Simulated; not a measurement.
# GaN (F-43m): ε∞ across the axis, mean against strain, fitted and tested on a withheld row

System: GaN (F-43m), 1 N and 1 Ga in the cell. From the study “GaN (F-43m): modes against uniaxial strain along [001]”.

Method: DFT PBE, scalar-relativistic, plane waves, PAW; PAW set soft_1. Settings shared by all rows: cutoff 420 eV. Only the zone centre was solved, so an instability at another wavevector cannot show here.

Stress is positive in compression; energies are extrapolated to zero smearing, and E0 is that at rest; the edges not held and the atoms are relaxed in each cell.

The table, with one value held back:

```tsv
strain (%)	ε∞ across the axis, mean
-4	6.1186
-3	?
-2	6.1219
-1	6.1308
0	6.1446
1	6.1644
2	6.1899
3	6.2219
4	6.2610
```

**Question.** Choose a law, fit it, and give the withheld ε∞ across the axis, mean (strain = -3 %).

**Law.** No simple law fixes how ε∞ follows the strain; it is smooth while the state stays the same, so a cubic is fitted. In symbols, ε∞ = c0 + c1 x + c2 x² + c3 x³, x in %.

**Fit.** Least squares on 8 rows gives c0 = 6.14468, c1 = 0.016713, c2 = 0.002818 and c3 = 6.7690e-5.

```tsv
strain (%)	computed	fit	computed − fit
-4	6.1186	6.11858	0.00002
-2	6.1219	6.12198	-0.00008
-1	6.1308	6.13072	0.00008
0	6.1446	6.14468	-0.00008
1	6.1644	6.16428	0.00012
2	6.1899	6.18992	-0.00002
3	6.2219	6.22201	-0.00011
4	6.2610	6.26095	0.00005
```

At zero strain ε∞ changes by 0.272 % for each percent of strain.

**Prediction.** At strain = -3 % the law predicts 6.11808. The computed value is 6.1179, 0.00018 below the prediction (under 0.1 % of it). The row lies between fitted rows, so this is an interpolation. The miss is 2.2 times the rms residual of the fit, 0.00008.

Wall times in the study that this comes from, which may hold more runs than are used here (PBE, GaN, 2 atoms, cutoff 420 eV), all on 4 threads of Intel Xeon Platinum 8375C at 2.90GHz (Ice Lake), shared host:

| run | k-mesh | runs | wall time |
| --- | --- | --- | --- |
| cell relaxation | 10×10×10 | 1 | 3.8 s |
| cell relaxation | 16×16×16 | 9 | 2.3 to 19 s each |
| DFPT phonons | 16×16×16 | 9 | 28 s to 1.7 min each |

[Logs are printed without paths, hosts, clocks, repeated set-up lines and the standing remarks that a program may print on its own settings, such as how far it seeks lower states.]

[Hosts, paths, dates, database ids (printed as entryN), source tags and the programs' standing remarks are cut or masked in the printed files.]
